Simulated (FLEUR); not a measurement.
**EuO: orders along a scan of the volume**

Wanted: the trend of the moments of EuO with the volume.

Calculated with FLEUR MaX-R8.1; PBE with U = 6 eV on Eu f; all-electron FLAPW, Dirac cores, scalar-relativistic bands.

## 1. The structure

The structure is cubic, space group Fm-3m (No. 225). Conventional cell: a = 5.144 Å, b = 5.144 Å, c = 5.144 Å, α = 90.00°, β = 90.00°, γ = 90.00°. Nearest to Eu lie 6 O at 2.57 Å. Nearest to O lie 6 Eu at 2.57 Å. Farther neighbours and most contacts between anions are not listed.

Coordinates:

```xyz
2
Lattice="0.0000 2.5720 2.5720 2.5720 0.0000 2.5720 2.5720 2.5720 0.0000" Properties=species:S:1:pos:R:3 pbc="T T T"
Eu    0.0000    0.0000    0.0000
O     2.5720    2.5720    2.5720
```

## 2. Factor 1, start ferro +

The scan starts at the cell as given. A Hubbard U acts on the open shell, since semilocal functionals spread its electrons too much.

All lengths change alike; the factor is that of the volume. Atoms keep their fractional places. Spheres, Kmax and the mesh are the same at all points, the spheres being those of the tightest cell. The file n_mmp_mat seeds the f occupations with whole cubic orbitals by Hund's first rule, so that the U acts from the first pass. inpgen writes inp.xml from crystal.txt; cutoffs, mixing, functional, smearing and local orbitals are then set in the file. The k list default-1 (kpts.xml, not shown) is a Γ-centred 8×8×8 mesh; where the ranks do not divide the number of points, some are split in two of half the weight.

Contents of inp.xml:

```
<?xml version="1.0" encoding="UTF-8" standalone="no"?>
<fleurInput fleurInputVersion="0.39">
   <comment>
      EuO
   </comment>
   <calculationSetup>
      <cutoffs Kmax="3.66" Gmax="11.0" GmaxXC="11.0" numbands="0"/>
      <scfLoop itmax="110" minDistance="0.0001" maxIterBroyd="15" imix="Anderson" alpha="0.05" precondParam="0.0" spinf="2.0" sdNocoIR="T"/>
      <coreElectrons ctail="T" frcor="F" kcrel="0" coretail_lmax="0"/>
      <xcFunctional name="pbe" relativisticCorrections="F"/>
      <magnetism jspins="2"/>
      <soc l_soc="F" theta="0.0" phi="0.0" spav="F"/>
      <expertModes spex="0" secvar="F"/>
      <geometryOptimization l_f="F" forcealpha="1.0" forcemix="BFGS" epsdisp="0.00001" epsforce="0.00001"/>
      <ldaU l_linMix="F" mixParam="0.05" spinf="1.0"/>
   </calculationSetup>
   <cell>
      <bzIntegration valenceElectrons="23.0" mode="hist" fermiSmearingEnergy="0.00183747">
         <kPointListSelection listName="default-1"/>
         <xi:include xmlns:xi="http://www.w3.org/2001/XInclude" href="kpts.xml"> </xi:include>
      </bzIntegration>
      <xi:include xmlns:xi="http://www.w3.org/2001/XInclude" href="sym.xml"> </xi:include>
      <bulkLattice scale="1.0">
         <bravaisMatrix>
            <row-1>    0.0000000000000000     4.8602811061649698     4.8602811061649698</row-1>
            <row-2>    4.8602811061649698     0.0000000000000000     4.8602811061649698</row-2>
            <row-3>    4.8602811061649698     4.8602811061649698     0.0000000000000000</row-3>
         </bravaisMatrix>
      </bulkLattice>
   </cell>
   <atomSpecies>
      <species name="Europium (7.000" element="Eu" atomicNumber="63">
         <mtSphere radius="2.8" gridPoints="925" logIncrement="0.014"/>
         <atomicCutoffs lmax="10" lnonsphr="8"/>
         <electronConfig flipSpins="F">
            <coreConfig>(1s1/2) (2s1/2) (2p1/2) (2p3/2) (3s1/2) (3p1/2) (3p3/2) (4s1/2) (3d3/2) (3d5/2) (4p1/2) (4p3/2) (4d3/2) (4d5/2)</coreConfig>
            <valenceConfig>(5s1/2) (5p1/2) (5p3/2) (6s1/2) (4f5/2) (4f7/2)</valenceConfig>
            <stateOccupation state="(4f5/2)" spinUp="3.0" spinDown="0.0"/>
            <stateOccupation state="(4f7/2)" spinUp="4.0" spinDown="0.0"/>
         </electronConfig>
         <energyParameters s="6" p="6" d="5" f="4"/>
         <ldaU l="3" U="6.0" J="0.0" l_amf="F"/>
         <lo type="SCLO" l="0" n="5" eDeriv="0"/>
         <lo type="SCLO" l="1" n="5" eDeriv="0"/>
      </species>
      <species name="Oxygen (O)" element="O" atomicNumber="8">
         <mtSphere radius="1.64" gridPoints="543" logIncrement="0.02"/>
         <atomicCutoffs lmax="6" lnonsphr="4"/>
         <electronConfig flipSpins="F">
            <coreConfig>(1s1/2)</coreConfig>
            <valenceConfig>(2s1/2) (2p1/2) (2p3/2)</valenceConfig>
            <stateOccupation state="(2p1/2)" spinUp="0.666667" spinDown="0.666667"/>
            <stateOccupation state="(2p3/2)" spinUp="1.333333" spinDown="1.333333"/>
         </electronConfig>
         <energyParameters s="2" p="2" d="3" f="4"/>
      </species>
   </atomSpecies>
   <atomGroups>
      <atomGroup species="Europium (7.000">
         <relPos label="                   1">.0000000000 .0000000000 .0000000000</relPos>
         <force calculate="T" relaxXYZ="TTT"/>
      </atomGroup>
      <atomGroup species="Oxygen (O)">
         <relPos label="                   2">1.000/2.000 1.000/2.000 1.000/2.000</relPos>
         <force calculate="T" relaxXYZ="TTT"/>
      </atomGroup>
   </atomGroups>
   <output dos="F" band="F" slice="F">
      <bandDOS minEnergy="-.5*Htr" maxEnergy="0.5*Htr" sigma="0.015" storeEVData="T"/>
      <plotting iplot="0" polar="F">
         <plot TwoD="T" vec1="  1.0  0.0  0.0" vec2="  0.0  1.0  0.0" vec3="  0.0  0.0  1.0" zero="  0.0  0.0  0.0" file="plot"/>
      </plotting>
      <moessbauerParams electricFieldGradient="F" isomerShift="F" coreHyperfine="F" valenceHyperfine="F"/>
   </output>
</fleurInput>
```

Contents of crystal.txt:

```
EuO
&input film=F cartesian=F /
0.00000000000  2.57195000000  2.57195000000
2.57195000000  0.00000000000  2.57195000000
2.57195000000  2.57195000000  0.00000000000
1.8897261246
1.0 1.0 1.0

2
63 0.00000000000  0.00000000000  0.00000000000 : 7.000
8 0.50000000000  0.50000000000  0.50000000000

&kpt div1=8 div2=8 div3=8 gamma=T /
```

Launch:

```console
> OMP_NUM_THREADS=1 inpgen -f crystal.txt > inpgen.log  # inp.xml is then edited as shown
> OMP_NUM_THREADS=1 mpirun -n 4 fleur_MPI > fleur.log
```

What it wrote:

```text
Welcome to FLEUR        (www.flapw.de)
      MaX-Release 8.1          (www.max-centre.eu)

 ========== k-point set info ==========
 Selected k-point list: default-1
 k-point list type: mesh
 0 x 0 x 0
 Number of k points: 32

 ------------Calculation Setup---------------------------
 Number of MPI-tasks      :            4
 Number of PE/node        :            4
 Number of OMP-threads    :            1
 k-points in parallel     :            4
 pe's per k-point         :            1
 No of k-point loops      :            8
 Eigenvalue solver        :       lapack
 Number of basis functions:          212
 Approximate size of matrices (H+S) per k-point:         0.001 GB
 --------------------------------------------------------
 Iteration:     1   Distance:      19.88230956 me/bohr^3
 Iteration:     2   Distance:      16.34775608 me/bohr^3
 Iteration:     3   Distance:       6.32577395 me/bohr^3
 Iteration:     4   Distance:       5.73990876 me/bohr^3
 Iteration:     5   Distance:       3.84034589 me/bohr^3
 Iteration:     6   Distance:       0.66804236 me/bohr^3
 Iteration:     7   Distance:       0.61083357 me/bohr^3
 Iteration:     8   Distance:       0.29355787 me/bohr^3
 Iteration:     9   Distance:       0.20396062 me/bohr^3
 Iteration:    10   Distance:       0.03940378 me/bohr^3
 Iteration:    11   Distance:       0.03535034 me/bohr^3
 Iteration:    12   Distance:       0.00893701 me/bohr^3
 Iteration:    13   Distance:       0.02099802 me/bohr^3
 Iteration:    14   Distance:       0.00126458 me/bohr^3
 Iteration:    15   Distance:       0.00083349 me/bohr^3
 Iteration:    16   Distance:       0.00065994 me/bohr^3
 Iteration:    17   Distance:       0.00022883 me/bohr^3
 Iteration:    18   Distance:       0.00013283 me/bohr^3
 Iteration:    19   Distance:       0.00003969 me/bohr^3

 ********************************************************************
 Run finished successfully
 Stop message:
   all done
 ********************************************************************

--- out.xml (last complete iteration) ---
<iteration numberForCurrentRun="   19" overallNumber="   19">
         [... left out ...]
         <bandgap value="0.3109282224" units="eV"/>
         <sumValenceSingleParticleEnergies value="-1.3677622465" units="Htr"/>
         <FermiEnergy value="0.3243515735" units="Htr"/>
         <valenceDensity>
            <mtCharges spin="1">
               <mtCharge atomType="1" total="11.1213195" s="1.0467115" p="2.9509851" d="0.2297578" f="6.8847696"/>
               <mtCharge atomType="2" total="2.5654749" s="0.8033814" p="1.7585905" d="0.0029809" f="0.0004442"/>
            </mtCharges>
            <mtCharges spin="2">
               <mtCharge atomType="1" total="4.1696951" s="1.0375545" p="2.9186515" d="0.1678294" f="0.0363408"/>
               <mtCharge atomType="2" total="2.6564877" s="0.8089059" p="1.8459382" d="0.0013709" f="0.0002262"/>
            </mtCharges>
            <spinDependentCharge spin="1" total="15.0000000" interstitial="1.3132056" mtSpheres="13.6867944"/>
            <spinDependentCharge spin="2" total="8.0000000" interstitial="1.1738172" mtSpheres="6.8261828"/>
            <totalCharge value="23.0000000000"/>
         </valenceDensity>
         [... left out ...]
         <magneticMomentsInMTSpheres units="muBohr">
            <globalMagMoment atomType="1" vec="0.00000   0.00000   6.95163"/>
            <localMagMoment atomType="1" vec="0.00000   0.00000   6.95163"/>
            <globalMagMoment atomType="2" vec="0.00000   0.00000  -0.09101"/>
            <localMagMoment atomType="2" vec="0.00000   0.00000  -0.09101"/>
         </magneticMomentsInMTSpheres>
         [... left out ...]
         <totalEnergy value="   -10927.8425454360" units="Htr">
            <sumOfEigenvalues value="    -6705.7745494902">
               <coreElectrons value="-6704.4067872437"/>
               <valenceElectrons value="-1.3677622465"/>
            </sumOfEigenvalues>
            <densityCoulombPotentialIntegral value="-18251.8346688177"/>
            <densityEffectivePotentialIntegral value="-18581.4857110867"/>
            <chargeDenXCDenIntegral value="-252.3552338065"/>
            <FockExchangeEnergyValence value="0.0000000000"/>
            <FockExchangeEnergyCore value="0.0000000000"/>
         [... left out ...]
            <dftUCorrection value="-0.7465824151"/>
            <tkbTimesEntropy value="0.0000074934"/>
            <freeEnergy value="-10927.8425529294"/>
            <extrapolationTo0K value="-10927.8425491827"/>
         </totalEnergy>
         [... left out ...]
         <ldaUDensityMatrixConvergence>
            <distance spin="1" distance="0.000001"/>
            <distance spin="2" distance="0.000000"/>
         </ldaUDensityMatrixConvergence>
         <densityConvergence units="me/bohr^3">
            <chargeDensity spin="1" distance="0.0000218198"/>
            <chargeDensity spin="2" distance="0.0000243436"/>
            <overallChargeDensity distance="0.0000237093"/>
            <spinDensity distance="0.0000396900"/>
         </densityConvergence>
      </iteration>
```

Wall time 11 s (4 MPI ranks of Arm Neoverse V2, shared host); peak memory 0.23 GiB; 43 s of CPU time.

Read from the output:

| Quantity | Value |
| --- | --- |
| free energy | -297361.7445 eV |
| program's band gap on this mesh (in a metal only a level spacing) | 0.3109 eV |
| magnetization | 7 μB |
| final state | ferromagnetic, with opposed induced moments |
| largest moment | 6.952 μB |

After 19 cycles the largest moment stands at 6.95 μB.

## 3. Factor 1, start antiferro q=(0,1/2,1/2) +-

The k list default-1 (kpts.xml, not shown) is a Γ-centred 8×4×8 mesh.

inp.xml: that of step 2 with these lines changed.

```diff
@@ -17,3 +17,3 @@
    <cell>
-      <bzIntegration valenceElectrons="23.0" mode="hist" fermiSmearingEnergy="0.00183747">
+      <bzIntegration valenceElectrons="46.0" mode="hist" fermiSmearingEnergy="0.00183747">
          <kPointListSelection listName="default-1"/>
@@ -25,4 +25,4 @@
             <row-1>    0.0000000000000000     4.8602811061649698     4.8602811061649698</row-1>
-            <row-2>    4.8602811061649698     0.0000000000000000     4.8602811061649698</row-2>
-            <row-3>    4.8602811061649698     4.8602811061649698     0.0000000000000000</row-3>
+            <row-2>    9.7205622123299396     0.0000000000000000     9.7205622123299396</row-2>
+            <row-3>    9.7205622123299396     4.8602811061649698     4.8602811061649698</row-3>
          </bravaisMatrix>
@@ -39,2 +39,16 @@
             <stateOccupation state="(4f7/2)" spinUp="4.0" spinDown="0.0"/>
+         </electronConfig>
+         <energyParameters s="6" p="6" d="5" f="4"/>
+         <ldaU l="3" U="6.0" J="0.0" l_amf="F"/>
+         <lo type="SCLO" l="0" n="5" eDeriv="0"/>
+         <lo type="SCLO" l="1" n="5" eDeriv="0"/>
+      </species>
+      <species name="Europium (-7.000" element="Eu" atomicNumber="63">
+         <mtSphere radius="2.8" gridPoints="925" logIncrement="0.014"/>
+         <atomicCutoffs lmax="10" lnonsphr="8"/>
+         <electronConfig flipSpins="F">
+            <coreConfig>(1s1/2) (2s1/2) (2p1/2) (2p3/2) (3s1/2) (3p1/2) (3p3/2) (4s1/2) (3d3/2) (3d5/2) (4p1/2) (4p3/2) (4d3/2) (4d5/2)</coreConfig>
+            <valenceConfig>(5s1/2) (5p1/2) (5p3/2) (6s1/2) (4f5/2) (4f7/2)</valenceConfig>
+            <stateOccupation state="(4f5/2)" spinUp="0.0" spinDown="3.0"/>
+            <stateOccupation state="(4f7/2)" spinUp="0.0" spinDown="4.0"/>
          </electronConfig>
@@ -62,4 +76,12 @@
       </atomGroup>
+      <atomGroup species="Europium (-7.000">
+         <relPos label="                   2">.0000000000 1.000/2.000 .0000000000</relPos>
+         <force calculate="T" relaxXYZ="TTT"/>
+      </atomGroup>
       <atomGroup species="Oxygen (O)">
-         <relPos label="                   2">1.000/2.000 1.000/2.000 1.000/2.000</relPos>
+         <relPos label="                   3">1.000/2.000 .0000000000 1.000/2.000</relPos>
+         <force calculate="T" relaxXYZ="TTT"/>
+      </atomGroup>
+      <atomGroup species="Oxygen (O)">
+         <relPos label="                   4">1.000/2.000 1.000/2.000 1.000/2.000</relPos>
          <force calculate="T" relaxXYZ="TTT"/>
```

Contents of crystal.txt:

```
EuO
&input film=F cartesian=F /
0.00000000000  2.57195000000  2.57195000000
5.14390000000  0.00000000000  5.14390000000
5.14390000000  2.57195000000  2.57195000000
1.8897261246
1.0 1.0 1.0

4
63 0.00000000000  0.00000000000  0.00000000000 : 7.000
63 0.00000000000  0.50000000000  0.00000000000 : -7.000
8 0.50000000000  0.00000000000  0.50000000000
8 0.50000000000  0.50000000000  0.50000000000

&kpt div1=8 div2=4 div3=8 gamma=T /
```

What it wrote:

```text
[banner, memory and clock lines left out]
Welcome to FLEUR        (www.flapw.de)
      MaX-Release 8.1          (www.max-centre.eu)

 ========== k-point set info ==========
 Selected k-point list: default-1
 k-point list type: mesh
 0 x 0 x 0
 Number of k points: 80

 [... set-up left out ...]
 Iteration:     1   Distance:      19.81605737 me/bohr^3
 Iteration:     2   Distance:      16.32755087 me/bohr^3
 Iteration:     3   Distance:       6.34372310 me/bohr^3
 Iteration:     4   Distance:       5.60410278 me/bohr^3
 Iteration:     5   Distance:       4.22749067 me/bohr^3
 Iteration:     6   Distance:       1.08151703 me/bohr^3
 Iteration:     7   Distance:       0.77576875 me/bohr^3
 Iteration:     8   Distance:       0.33518321 me/bohr^3
[... lines left out ...]
 Iteration:    14   Distance:       0.00200727 me/bohr^3
 Iteration:    15   Distance:       0.00131174 me/bohr^3
 Iteration:    16   Distance:       0.00109849 me/bohr^3
 Iteration:    17   Distance:       0.00048124 me/bohr^3
 Iteration:    18   Distance:       0.00023790 me/bohr^3
 Iteration:    19   Distance:       0.00005966 me/bohr^3

 ********************************************************************
 Run finished successfully
 Stop message:
   all done
 ********************************************************************

--- out.xml (last complete iteration) ---
<iteration numberForCurrentRun="   19" overallNumber="   19">
         [... left out ...]
         <bandgap value="0.7584129093" units="eV"/>
         <sumValenceSingleParticleEnergies value="-2.6842860716" units="Htr"/>
         <FermiEnergy value="0.3300367111" units="Htr"/>
         [... left out ...]
         <magneticMomentsInMTSpheres units="muBohr">
            <globalMagMoment atomType="1" vec="0.00000   0.00000   6.92332"/>
            <globalMagMoment atomType="2" vec="0.00000   0.00000  -6.92332"/>
            <globalMagMoment atomType="3" vec="0.00000   0.00000   0.03088"/>
            <globalMagMoment atomType="4" vec="0.00000   0.00000  -0.03089"/>
         </magneticMomentsInMTSpheres>
         [... left out ...]
         <totalEnergy value="   -21855.6834995488" units="Htr">
            <sumOfEigenvalues value="   -13411.2286875404">
               <coreElectrons value="-13408.5444014688"/>
               <valenceElectrons value="-2.6842860716"/>
            </sumOfEigenvalues>
         [... left out ...]
            <freeEnergy value="-21855.6834998299"/>
            <extrapolationTo0K value="-21855.6834996893"/>
         </totalEnergy>
         [... left out ...]
         <ldaUDensityMatrixConvergence>
            <distance spin="1" distance="0.000001"/>
            <distance spin="2" distance="0.000001"/>
         </ldaUDensityMatrixConvergence>
         <densityConvergence units="me/bohr^3">
            <chargeDensity spin="1" distance="0.0000349918"/>
            <chargeDensity spin="2" distance="0.0000351315"/>
            <overallChargeDensity distance="0.0000596574"/>
            <spinDensity distance="0.0000368551"/>
         </densityConvergence>
      </iteration>
```

Run time: 72 s. Hardware: 4 MPI ranks; peak memory 0.43 GiB.

Spin moment in the muffin-tin sphere by atom:

```csv
atom,spin moment in the muffin-tin sphere (μB)
Eu1,6.92
Eu2,-6.92
O3,0.03
O4,-0.03
```

This step gave:

| Quantity | Value |
| --- | --- |
| free energy | -594723.4454 eV |
| program's band gap on this mesh (in a metal only a level spacing) | 0.7584 eV |
| magnetization | 0 μB |
| final state | antiferromagnetic |

After 19 cycles the largest moment stands at 6.92 μB.

[end of part 1 of 2]

[Logs and program files are shortened in this print: banners, set-up blocks, solver, clock and traceback lines can be left out without a mark of their own.]

[Logs are printed without paths, hosts, clocks, repeated set-up lines and the standing remarks that a program may print on its own settings, such as how far it seeks lower states.]

[Hosts, paths, dates, database ids (printed as entryN), source tags and the programs' standing remarks are cut or masked in the printed files.]

[Where a cell is said to come from a database of computed structures, the database is the Materials Project.]
